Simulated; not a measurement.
# Collinear magnetic orders of CrSe2

Aim: find out whether CrSe2 carries moments, and which collinear order costs least.

Calculated with an electronic-structure code; PBE with U = 3.5 eV on Cr d; plane-wave spin-polarised DFT, collinear, default PAW files, self-consistent single point.

## 1. The starting structure

It takes space group P-3m1 (No. 164, trigonal). The conventional cell has a = 3.528 Å, b = 3.528 Å, c = 5.773 Å, α = 90.00°, β = 90.00°, γ = 120.00°. Nearest to Cr lie 6 Se at 2.49 Å. Nearest to Se lie 3 Cr at 2.49 Å. Farther neighbours and most contacts between anions are not listed.

## 2. Start 1: ferro +

The first start has every moment pointing the same way.

File input.yaml:

```yaml
crystal:
  lattice:
    - [3.5280658036, 0.0, 0.0]
    - [-1.7640329018, 3.0553946121, 0.0]
    - [0.0, 0.0, 5.7730268628]
  atoms:
    - { symbol: Cr, position: [0.0, 0.0, 0.0], spin: 3.0 }
    - { symbol: Se, position: [0.66666667, 0.33333333, 0.75285101] }
    - { symbol: Se, position: [0.33333333, 0.66666667, 0.24714899] }
magnetization:
  spin_polarized: true
kpoints:
  mp_grid: { grid: [8, 8, 4] }
hamiltonian:
  xc: pbe
  hubbard: { sites: [{ species: Cr, l: d, u_eff: 3.5 }] }
scf:
  occupations: { method: fermi_dirac, width: 0.02 }
  lower_state_search: "off"
checkpoint:
  write: ground.run
  compress: false
  write_wavefunctions: false
  write_every: 100000
```

On the command line:

```console
> dft run input.yaml --threads 2 --pin off --max-ram 5120MiB --backend cpu --events-out ev --progress --plain --runs-dir out
```

Numbers of over 12 decimals in the logs are rounded to 6 here.

Log:

```text
Cr: projections on atomic orbitals take those of the free atom [Ne] 3s2 3p6 3d5 4s1, of charge +0.00 (hamiltonian.pseudopotentials.projection_atoms); the dataset's partial waves leave at most 7.0e-7 of an orbital's norm unspanned inside its sphere
Se: projections on atomic orbitals take those of the free atom [Ar] 3d10 4s2 4p4, of charge +0.00 (hamiltonian.pseudopotentials.projection_atoms); the dataset's partial waves leave at most 2.3e-6 of an orbital's norm unspanned inside its sphere
Engine: dft, x86_64-unknown-linux-gnu
Pseudopotentials: kind: paw
Pseudopotential: Cr, paw, valence charge 14, recommended cutoff 420 eV (normal), Cr.paw
Pseudopotential: Se, paw, valence charge 16, recommended cutoff 420 eV (normal), Se.paw
Functional definition: PBE
  parameter kappa = 0.804
  parameter beta = 0.066725
  exchange = pbe_x(kappa = kappa, mu = beta*pi^2/3)
  correlation = pbe_c(beta = beta)
Crystal: 3 atoms, lattice volume = 62.231 Å³
Basis set: ecut = 420 eV, 1213 PW (Γ)
Bands: 30, of which v1, the nominal top of the filled ones, is band 23 counted from 1 (22 counted from 0)
Symmetry: 12 space group operations
Space group: P-3m1 (ITA 164), of the structure as read, at distance tolerance 4.0e-5 Å
Magnetic group: BNS 164.85 (UNI 1315), of the structure as read, at distance tolerance 4.0e-5 Å
k-points: 35 of 256
Non-local potential: Cr, projectors of the file, l = 0: 3, l = 1: 2, l = 2: 3, l = 3: 1
Non-local potential: Se, projectors of the file, l = 0: 2, l = 1: 2, l = 2: 3, l = 3: 1
PAW form: soft (Blöchl's): semilocal exchange-correlation on the pseudo side does not see the compensation charge
PAW one-centre angular grid: Cr, 590 points (default); XC on 64 Gauss nodes
PAW one-centre angular grid: Se, 590 points (default); XC on 64 Gauss nodes
Initial density: superposition of atomic densities (chi_scale 0.1, normalization cell, long waves kept (reshape's long-wave potential 0.06 eV rms))
Starting moments: Σ|m| = 3 μB on 1 of 3 sites
Initial wavefunctions: pseudopotential atomic-orbital guess
Functional: x = pbe(κ = 0.804, μ = 0.219515), c = pbe(β = 0.066725)
SCF iter   1: F=—  HF=-14314.768494 eV  |F-HF|=—  |Δ(HF+E_count)|=         —  Δρ=3.67e-2 (↑3.09e-2 ↓3.67e-2)  dr2=2.00e0  dr2_m=4.42e-1  M=2.635 μB ∫|m|=3.869 μB  β_m=0.30  ethr=3.10e-3  ⟨swp⟩=5.5  Hψ=7805  notcnv=0
preconditioner: auto → Resta (q_TF=auto, 2.594 Å⁻¹)  ε∞=5.3  [insulator: Δε(μ)=0.111 eV  Ē_g=9.592 eV  σ=0.020 eV  W_gap=0.79  n_scr=22 (ndim 8)  ℏωp=20.0 eV  f_vac=0.020  D(μ)=0.45/eV (n_scr^D=2)  ε∞_Penn≈5.3]
spin=Collinear: Resta preconditioning applied to the charge; magnetization (m = ρ↑ − ρ↓) channel mixes plain (no charge-response kernel on spin).
SCF iter   2: F=—  HF=-14314.749513 eV  |F-HF|=—  |Δ(HF+E_count)|=   1.90e-2  Δρ=2.85e-2 (↑2.22e-2 ↓2.85e-2)  dr2=9.24e-1  dr2_m=2.50e-1  M=2.631 μB ∫|m|=3.921 μB  β_m=0.30  ethr=3.10e-3  ⟨swp⟩=2.0  Hψ=3015  notcnv=0  defer=140
Mixer restart at iter 2: flushing history
spin-set hold released at iteration 2 (the charge has settled, or the pull on large starting moments outlasts its swing): the magnetisation degrees of freedom join the quasi-Newton model from the next iteration; the mixer history was flushed
SCF iter   3: F=—  HF=-14314.780217 eV  |F-HF|=—  |Δ(HF+E_count)|=   3.07e-2  Δρ=2.14e-2 (↑1.73e-2 ↓2.14e-2)  dr2=4.56e-1  dr2_m=1.50e-1  M=2.626 μB ∫|m|=3.973 μB  β_m=0.65  ethr=2.01e-3  ⟨swp⟩=2.0  Hψ=2315  notcnv=0  defer=141
SCF iter   4: F=—  HF=-14314.890011 eV  |F-HF|=—  |Δ(HF+E_count)|=   1.10e-1  Δρ=3.52e-3 (↑3.52e-3 ↓2.08e-3)  dr2=2.17e-2  dr2_m=1.13e-3  M=2.567 μB ∫|m|=4.085 μB  β_m=0.69  ethr=9.91e-4  ⟨swp⟩=2.3  Hψ=2930  notcnv=0  defer=141
SCF iter   5: F=—  HF=-14314.892991 eV  |F-HF|=—  |Δ(HF+E_count)|=   2.98e-3  Δρ=4.48e-3 (↑4.48e-3 ↓1.66e-3)  dr2=2.59e-2  dr2_m=1.37e-3  M=2.594 μB ∫|m|=4.106 μB  β_m=0.69  ethr=4.73e-5  ⟨swp⟩=2.8  Hψ=3558  notcnv=0  defer=141
SCF iter   6: F=—  HF=-14314.890186 eV  |F-HF|=—  |Δ(HF+E_count)|=   2.81e-3  Δρ=7.49e-4 (↑7.49e-4 ↓4.13e-4)  dr2=6.04e-4  dr2_m=1.02e-4  M=2.577 μB ∫|m|=4.084 μB  β_m=0.78  ethr=4.73e-5  ⟨swp⟩=2.4  Hψ=2738  notcnv=0  defer=141
SCF iter   7: F=—  HF=-14314.890581 eV  |F-HF|=—  |Δ(HF+E_count)|=   3.96e-4  Δρ=2.79e-4 (↑2.12e-4 ↓2.79e-4)  dr2=9.83e-5  dr2_m=2.11e-5  M=2.579 μB ∫|m|=4.078 μB  β_m=0.83  ethr=1.31e-6  ⟨swp⟩=2.0  Hψ=3785  notcnv=0  defer=141
SCF iter   8: F=—  HF=-14314.890690 eV  |F-HF|=—  |Δ(HF+E_count)|=   1.09e-4  Δρ=2.83e-4 (↑2.83e-4 ↓4.73e-5)  dr2=5.30e-5  dr2_m=1.34e-5  M=2.578 μB ∫|m|=4.069 μB  β_m=0.91  ethr=2.14e-7  ⟨swp⟩=2.0  Hψ=3632  notcnv=0  defer=141
SCF iter   9: F=—  HF=-14314.890701 eV  |F-HF|=—  |Δ(HF+E_count)|=   1.06e-5  Δρ=1.30e-4 (↑1.30e-4 ↓2.08e-5)  dr2=1.46e-5  dr2_m=1.86e-6  M=2.579 μB ∫|m|=4.066 μB  β_m=0.96  ethr=1.15e-7  ⟨swp⟩=2.0  Hψ=2305  notcnv=0  defer=141
SCF iter  10: F=—  HF=-14314.890700 eV  |F-HF|=—  |Δ(HF+E_count)|=   7.17e-7  Δρ=1.25e-5 (↑6.63e-6 ↓1.25e-5)  dr2=2.27e-7  dr2_m=1.82e-8  M=2.579 μB ∫|m|=4.066 μB  β_m=0.98  ethr=3.17e-8  ⟨swp⟩=2.0  Hψ=2491  notcnv=0  defer=141
iter 11 met the thresholds in force, and the SCF goes on: an eigenvalue changes by 1.62 meV, over its tolerance of 0.50 meV (output.eigenvalues, Limitations)
SCF iter  11: F=-14314.890700 eV  HF=-14314.890700 eV  |F-HF|=6.10e-8  |Δ(HF+E_count)|=   1.06e-7  Δρ=8.12e-6 (↑8.12e-6 ↓1.56e-6)  dr2=8.07e-8  dr2_m=6.96e-9  M=2.579 μB ∫|m|=4.065 μB  β_m=0.99  ethr=2.17e-10  ⟨swp⟩=2.5  Hψ=4090  notcnv=0
iter 12 met the thresholds in force, and the SCF goes on: an eigenvalue changes by 0.82 meV, over its tolerance of 0.50 meV (output.eigenvalues, Limitations)
SCF iter  12: F=-14314.890700 eV  HF=-14314.890700 eV  |F-HF|=1.66e-8  |Δ(HF+E_count)|=   1.44e-9  Δρ=4.01e-6 (↑4.01e-6 ↓7.78e-7)  dr2=1.92e-8  dr2_m=1.66e-9  M=2.579 μB ∫|m|=4.065 μB  β_m=1.00  ethr=1.75e-10  ⟨swp⟩=1.0  Hψ=4346  notcnv=0
Mixer restart at iter 12: flushing history
SCF iter  13: F=-14314.890699 eV  HF=-14314.890700 eV  |F-HF|=7.11e-7  |Δ(HF+E_count)|=   9.55e-8  Δρ=2.00e-5 (↑2.00e-5 ↓8.46e-6)  dr2=7.49e-7  dr2_m=2.25e-8  M=2.580 μB ∫|m|=4.065 μB  β_m=1.00  ethr=4.17e-11  ⟨swp⟩=2.4  Hψ=3612  notcnv=0  defer=141  κ⁻¹=1.0e0(r=1)
SCF iter  14: F=-14314.890700 eV  HF=-14314.890700 eV  |F-HF|=2.46e-10  |Δ(HF+E_count)|=   9.67e-8  Δρ=6.43e-7 (↑6.43e-7 ↓1.08e-7)  dr2=5.43e-10  dr2_m=5.63e-11  M=2.579 μB ∫|m|=4.065 μB  ethr=4.17e-11  ⟨swp⟩=1.0  Hψ=5959  notcnv=0
SCF 1 converged in 14 iterations: F = -14314.890700 eV  dr2 = 5.43e-10
  greatest PAW one-centre occupation: 1.000 electrons in one spin orbital (limit 2), on the Cr atom at site 0 (counted from 0), in its partial waves of l = 0
SCF converged after 14 iterations
an eigenvalue changed by more than its tolerance at an iteration that met the thresholds in force, so the SCF went on 2 times, its first undamped step at iteration 12: the last check found none over its tolerance
Magnetization: 2.5795 μB (24.2897 up, 21.7103 down)
Absolute magnetization: 4.0305 μB (∫|ρ↑−ρ↓|, with the PAW one-centre terms)
Spin contamination: 0.4676 ħ² per cell (⟨S²⟩ above its minimum at these occupations)
Per-site moments (μB) at R_I (Å): [(2.966924, 1.025860), (-0.256105, 1.025860), (-0.256105, 1.025860)]
Free energy (F): -14314.890700 eV
Harris-Foulkes:  -14314.890700 eV  (|F-HF|=2.46e-10)
Internal energy: -14314.889357 eV  (E = F + TS)
E sigma→0 (E₀):  -14314.890028 eV
Entropy (-TS):   -0.001343 eV (-0.448 meV/atom)
Fermi energy:    9.340451 eV
--- Per-component energies (eV) ---
  E_band       = -984.195848
  E_kinetic    = 579.579092
  E_local      = -6645.187812  (includes V_loc(G=0)·N_el)
  E_nonlocal   = -1108.140641
  E_hartree    = 3186.638600
  E_xc         = -347.401686
  E_vxc        = -373.520138  (∫ρ·V_xc dr)
  E_hubbard    = 2.052053  (on-site DFT+U / exact-exchange correction)
  E_vhub       = -4.391274  (the Hubbard potential's part of the band-sum identity)
  E_paw        = -5020.810538  (= ΣΔE_a)
  E_vpaw       = 194.187869  (= ΣTr[D̂ρ^β])
  E_aug_tail   = -0.000833  (compensation charges beyond the density's cutoff)
  E_ewald      = -4961.617592
  E_smearing   = -0.001343  (= −TS)
  E_closure    = -0.000000  (closes the sum)
  Σ components = -14314.890700   (vs F -14314.890700, Δ=0.00e0)
Occupation matrices written to <dir>
```

The job ended after 1.8 s (2 threads of AMD EPYC 9R45, shared host; peak memory 0.48 GiB; 3.4 s of CPU time).

Site moment by atom:

```
atom  site moment (μB)
 Cr1              2.97
 Se2             -0.26
 Se3             -0.26
```

The run ends ferromagnetic, with moments up to 2.97 μB.

## 3. Run 2 (antiferro q=(0,1/2,1/2) +−)

Wavevectors q are in fractions of the reciprocal vectors of the first cell as typed.

Opposed moments come next.

The cell is doubled to 6 atoms to hold this order.

input.yaml, the sections that differ from step 2:

```yaml
crystal:
  lattice:
    - [3.5280658036, 0.0, 0.0]
    - [-3.5280658036, 6.1107892242, 0.0]
    - [-1.7640329018, 3.0553946121, 5.7730268628]
  atoms:
    - { symbol: Cr, position: [0.0, 0.0, 0.0], spin: 3.0 }
    - { symbol: Cr, position: [0.0, 0.5, 0.0], spin: -3.0 }
    - { symbol: Se, position: [0.66666667, 0.79024116, 0.75285101] }
    - { symbol: Se, position: [0.66666667, 0.29024116, 0.75285101] }
    - { symbol: Se, position: [0.33333333, 0.20975884, 0.24714899] }
    - { symbol: Se, position: [0.33333333, 0.70975884, 0.24714899] }
kpoints:
  mp_grid: { grid: [8, 4, 8] }
output:
  write_density: true
  write_potential: true
  elf: true
  volumetric_format: npy
# magnetization, hamiltonian, scf, checkpoint: as in step 2
```

Log:

```text
[...]
Crystal: 6 atoms, lattice volume = 124.462 Å³
Basis set: ecut = 420 eV, 2429 PW (Γ)
Bands: 59, of which v1, the nominal top of the filled ones, is band 46 counted from 1 (45 counted from 0)
Symmetry: 4 space group operations
[...]
k-points: 78 of 256
[...]
Starting moments: Σ|m| = 6 μB on 2 of 6 sites
Starting magnetic order: antiferromagnet; a translation exchanges its spin sublattices: spin-degenerate at every k-point
[...]
SCF iter   1: F=—  HF=-28629.347580 eV  |F-HF|=—  |Δ(HF+E_count)|=         —  Δρ=3.25e-2 (↑3.25e-2 ↓3.25e-2)  dr2=3.72e0  dr2_m=7.70e-1  M=0.000 μB ∫|m|=7.127 μB  β_m=0.30  ethr=3.10e-3  ⟨swp⟩=5.7  Hψ=15130  notcnv=0  defer=51
[...]
spin=Collinear: Kerker preconditioning applied to the charge; magnetization (m = ρ↑ − ρ↓) channel mixes plain (no charge-response kernel on spin).
SCF iter   2: F=—  HF=-28629.500185 eV  |F-HF|=—  |Δ(HF+E_count)|=   1.53e-1  Δρ=2.53e-2 (↑2.53e-2 ↓2.53e-2)  dr2=2.57e0  dr2_m=4.72e-1  M=0.000 μB ∫|m|=7.210 μB  β_m=0.30  ethr=3.10e-3  ⟨swp⟩=2.0  Hψ=5908  notcnv=0  defer=399
[...]
SCF iter  13: F=-28629.586326 eV  HF=-28629.586326 eV  |F-HF|=4.47e-10  |Δ(HF+E_count)|=   1.10e-7  Δρ=1.69e-6 (↑1.69e-6 ↓1.69e-6)  dr2=1.28e-8  dr2_m=1.17e-9  M=0.000 μB ∫|m|=7.095 μB  ethr=1.09e-10  ⟨swp⟩=7.7  Hψ=15213  notcnv=0
SCF 1 converged in 13 iterations: F = -28629.586326 eV  dr2 = 1.28e-8
[...]
SCF converged after 13 iterations
Magnetization: 0.0000 μB (46.0000 up, 46.0000 down)
Absolute magnetization: 7.0946 μB (∫|ρ↑−ρ↓|, with the PAW one-centre terms)
[...]
Per-site moments (μB) at R_I (Å): [(2.889058, 1.025860), (-2.889058, 1.025860), (0.043349, 1.025860), (-0.043349, 1.025860), (0.043349, 1.025860), (-0.043349, 1.025860)]
Free energy (F): -28629.586326 eV
[...]
Internal energy: -28629.581642 eV  (E = F + TS)
E sigma→0 (E₀):  -28629.583984 eV
Entropy (-TS):   -0.004684 eV (-0.781 meV/atom)
Fermi energy:    9.354660 eV
[...]
--- Band table (eV; the first three rows and the last of 156) ---
  k-point 0 ↑: bands = [... 42 lower, 8.5716, 8.7241, 10.3020, 10.3084, 10.4174, 11.7144, 12.0194, 12.5476, ... 9 higher]
  k-point 1 ↑: bands = [... 42 lower, 8.5674, 8.6497, 10.1010, 10.2673, 10.2735, 11.7676, 12.0461, 12.5432, ... 9 higher]
  k-point 2 ↑: bands = [... 42 lower, 8.4459, 8.5672, 9.3938, 10.1870, 10.1932, 11.8896, 12.0487, 12.5248, ... 9 higher]
  k-point 77 ↓: bands = [... 42 lower, 7.7331, 7.7548, 8.2629, 8.3376, 9.1364, 11.1594, 11.9247, 13.0435, ... 9 higher]
Occupation matrices written to <dir>
```

It took 6.5 s on 2 threads; peak memory 1.1 GiB.

Site moment by atom:

```
atom  site moment (μB)
 Cr1              2.89
 Cr2             -2.89
 Se3              0.04
 Se4             -0.04
 Se5              0.04
 Se6             -0.04
```

The run ends antiferromagnetic, with moments up to 2.89 μB, 32.5 meV an atom above the first run in free energy.

## 4. Start 3: antiferro q=(0,1/2,0) +−

A self-consistent run from these starting moments shows which magnetic state they lead to.

This order needs a doubled cell of 6 atoms.

This run holds the same structure in another cell (c 6.766 → 5.773 Å, α 58.6 → 90.0°, β 105.1 → 90.0°).

input.yaml, the sections that differ from step 3:

```yaml
crystal:
  lattice:
    - [3.5280658036, 0.0, 0.0]
    - [-3.5280658036, 6.1107892242, 0.0]
    - [0.0, 0.0, 5.7730268628]
  atoms:
    - { symbol: Cr, position: [0.0, 0.0, 0.0], spin: 3.0 }
    - { symbol: Cr, position: [0.0, 0.5, 0.0], spin: -3.0 }
    - { symbol: Se, position: [0.66666667, 0.166666665, 0.75285101] }
    - { symbol: Se, position: [0.66666667, 0.666666665, 0.75285101] }
    - { symbol: Se, position: [0.33333333, 0.333333335, 0.24714899] }
    - { symbol: Se, position: [0.33333333, 0.833333335, 0.24714899] }
kpoints:
  mp_grid: { grid: [8, 4, 4] }
# magnetization, hamiltonian, scf, checkpoint: as in step 3
# output: removed
```

Log:

```text
[...]
Crystal: 6 atoms, lattice volume = 124.462 Å³
Basis set: ecut = 420 eV, 2457 PW (Γ)
Bands: 59, of which v1, the nominal top of the filled ones, is band 46 counted from 1 (45 counted from 0)
[... 1 set-up line left out ...]
[...]
k-points: 46 of 128
[...]
Starting moments: Σ|m| = 6 μB on 2 of 6 sites
[...]
Per-site moments (μB) at R_I (Å): [(2.894935, 1.025860), (-2.894935, 1.025860), (-0.059591, 1.025860), (0.059591, 1.025860), (0.059591, 1.025860), (-0.059591, 1.025860)]
Free energy (F): -28629.592357 eV
[...]
Internal energy: -28629.586036 eV  (E = F + TS)
E sigma→0 (E₀):  -28629.589196 eV
Entropy (-TS):   -0.006321 eV (-1.054 meV/atom)
Fermi energy:    9.427781 eV
[...]
Occupation matrices written to <dir>
[key lines of the parts left out:]
SCF converged after 13 iterations
Magnetization: 0.0000 μB (46.0000 up, 46.0000 down)
```

The job ended after 3.8 s (2 threads; peak memory 0.85 GiB).

Site moment by atom:

| atom | site moment (μB) |
| --- | --- |
| Cr1 | 2.89 |
| Cr2 | -2.89 |
| Se3 | -0.06 |
| Se4 | 0.06 |
| Se5 | 0.06 |
| Se6 | -0.06 |

The run ends antiferromagnetic, with moments up to 2.89 μB, 31.5 meV an atom above the first run in free energy.

## 5. Run 4 (antiferro q=(0,0,1/2) +−)

The density is converged from the given moments; the state reached depends on that start.

This order needs a doubled cell of 6 atoms.

This run holds the same structure in another cell (b 7.056 → 3.528 Å, c 5.773 → 11.546 Å).

input.yaml, the sections that differ from step 4:

```yaml
crystal:
  lattice:
    - [3.5280658036, 0.0, 0.0]
    - [-1.7640329018, 3.0553946121, 0.0]
    - [0.0, 0.0, 11.5460537256]
  atoms:
    - { symbol: Cr, position: [0.0, 0.0, 0.0], spin: 3.0 }
    - { symbol: Cr, position: [0.0, 0.0, 0.5], spin: -3.0 }
    - { symbol: Se, position: [0.66666667, 0.33333333, 0.376425505] }
    - { symbol: Se, position: [0.66666667, 0.33333333, 0.876425505] }
    - { symbol: Se, position: [0.33333333, 0.66666667, 0.123574495] }
    - { symbol: Se, position: [0.33333333, 0.66666667, 0.623574495] }
kpoints:
  mp_grid: { grid: [8, 8, 2] }
# magnetization, hamiltonian, scf, checkpoint: as in step 4
```

Log:

```text
[...]
Crystal: 6 atoms, lattice volume = 124.462 Å³
Basis set: ecut = 420 eV, 2409 PW (Γ)
Bands: 59, of which v1, the nominal top of the filled ones, is band 46 counted from 1 (45 counted from 0)
[... 1 set-up line left out ...]
[...]
k-points: 20 of 128
[...]
Starting moments: Σ|m| = 6 μB on 2 of 6 sites
[...]
Per-site moments (μB) at R_I (Å): [(3.005225, 1.025860), (-3.005225, 1.025860), (0.253348, 1.025860), (-0.253348, 1.025860), (-0.253348, 1.025860), (0.253348, 1.025860)]
Free energy (F): -28629.780988 eV
[...]
Internal energy: -28629.777646 eV  (E = F + TS)
E sigma→0 (E₀):  -28629.779317 eV
Entropy (-TS):   -0.003342 eV (-0.557 meV/atom)
Fermi energy:    9.446942 eV
[...]
Occupation matrices written to <dir>
[key lines of the parts left out:]
SCF converged after 13 iterations
Magnetization: 0.0000 μB (46.0000 up, 46.0000 down)
```

Run time: 2.2 s. Hardware: 2 threads; peak memory 0.61 GiB.

The run ends antiferromagnetic, with moments up to 3.01 μB, 0.0688 meV an atom above the first run in free energy.

## 6. The states side by side

Lowest of the starts tried; no proof of the ground state. Ranking, by row:

```csv
typed order,final state,order kept,energy over the lowest (meV an atom),energy (meV a magnetic atom),largest moment (μB),net moment (μB a cell),atoms
ferro +,ferromagnetic,yes,0,0,2.967,2.579,3
"antiferro q=(0,0,1/2) +-",antiferromagnetic,yes,0.069,0.206,3.005,0,6
"antiferro q=(0,1/2,0) +-",antiferromagnetic,yes,31.51,94.52,2.895,0,6
"antiferro q=(0,1/2,1/2) +-",antiferromagnetic,yes,32.51,97.54,2.889,0,6
```

## 7. Against a Heisenberg model

Couplings from a run on the lowest state (constrained moments), for some of the shells:

| pair | distance (Å) | mean J (meV) | range within the shell (meV) |
| --- | --- | --- | --- |
| Cr–Cr | 3.53 | 8.50 | 0 |
| Cr–Cr | 5.77 | 2.36 | 0 |
| Cr–Cr | 6.11 | 2.44 | 0 |
| Cr–Cr | 6.77 | 0.464 | 0 |
| Cr–Cr | 7.06 | 0.441 | 0 |
| Cr–Cr | 8.41 | -0.680 | 0.52 |
| Cr–Cr | 9.12 | -0.0174 | 0 |
| Cr–Cr | 9.33 | -0.666 | 0 |

With E = −Σ J e·e over ordered pairs, summed pair by pair out to 10.98 Å, the orders cost (meV a magnetic atom):

```
               typed order  self-consistent  from the couplings
                   ferro +              0.0                 0.0
  antiferro q=(0,0,1/2) +-              0.2                 1.1
  antiferro q=(0,1/2,0) +-             94.5                72.1
antiferro q=(0,1/2,1/2) +-             97.5                83.7
```

## 8. Summary of results

| Quantity | Value |
| --- | --- |
| lowest state found | ferromagnetic (typed ferro +) |
| largest site moment in that state | 2.97 μB |
| net moment a cell in that state | 2.58 μB |
| next state | antiferromagnetic, 0.206 meV a magnetic atom higher |

Of the runs that finished, the ferromagnetic state from the start «ferro +» lies lowest, with moments up to 2.97 μB, 0.21 meV a magnetic atom below the next, an antiferromagnetic state. The two lowest states lie so close that the mesh, the functional or spin–orbit coupling could swap them. The moments on Cr change by no more than 4 % between the orders, so they keep their size. The couplings rank the orders as the self-consistent runs do; the largest miss is 22.5 meV, on an order at 94.5 meV. These are free energies at a smearing of 0.02 eV.

**Limits.** The k meshes of the cells are not all equivalent, which blurs small differences. Only free energies at a smearing of 0.02 eV are compared; with states at the Fermi level the differences shift at zero width. Only the starts of this study were tried, which is no proof of the ground state: further patterns and wavevectors are not in the ranking. The cell is a computed entry of a database, at its computed volume; whether it is the phase that this substance takes at low temperature was not checked, so the results belong to this structure alone. The program's own search for lower states was off in the run that this rests on. This state has no gap, for one spin at least. Whether the real crystal is a metal was not checked: correlation or a distortion that this level or cell lacks can open a gap in such compounds, and a U can create order in a metal.

[Logs and program files are shortened in this print: banners, set-up blocks, solver, clock and traceback lines can be left out without a mark of their own.]

[Logs are printed without paths, hosts, clocks, repeated set-up lines and the standing remarks that a program may print on its own settings, such as how far it seeks lower states.]

[Hosts, paths, dates, database ids (printed as entryN), source tags and the programs' standing remarks are cut or masked in the printed files.]

[Where a cell is said to come from a database of computed structures, the database is the Materials Project.]
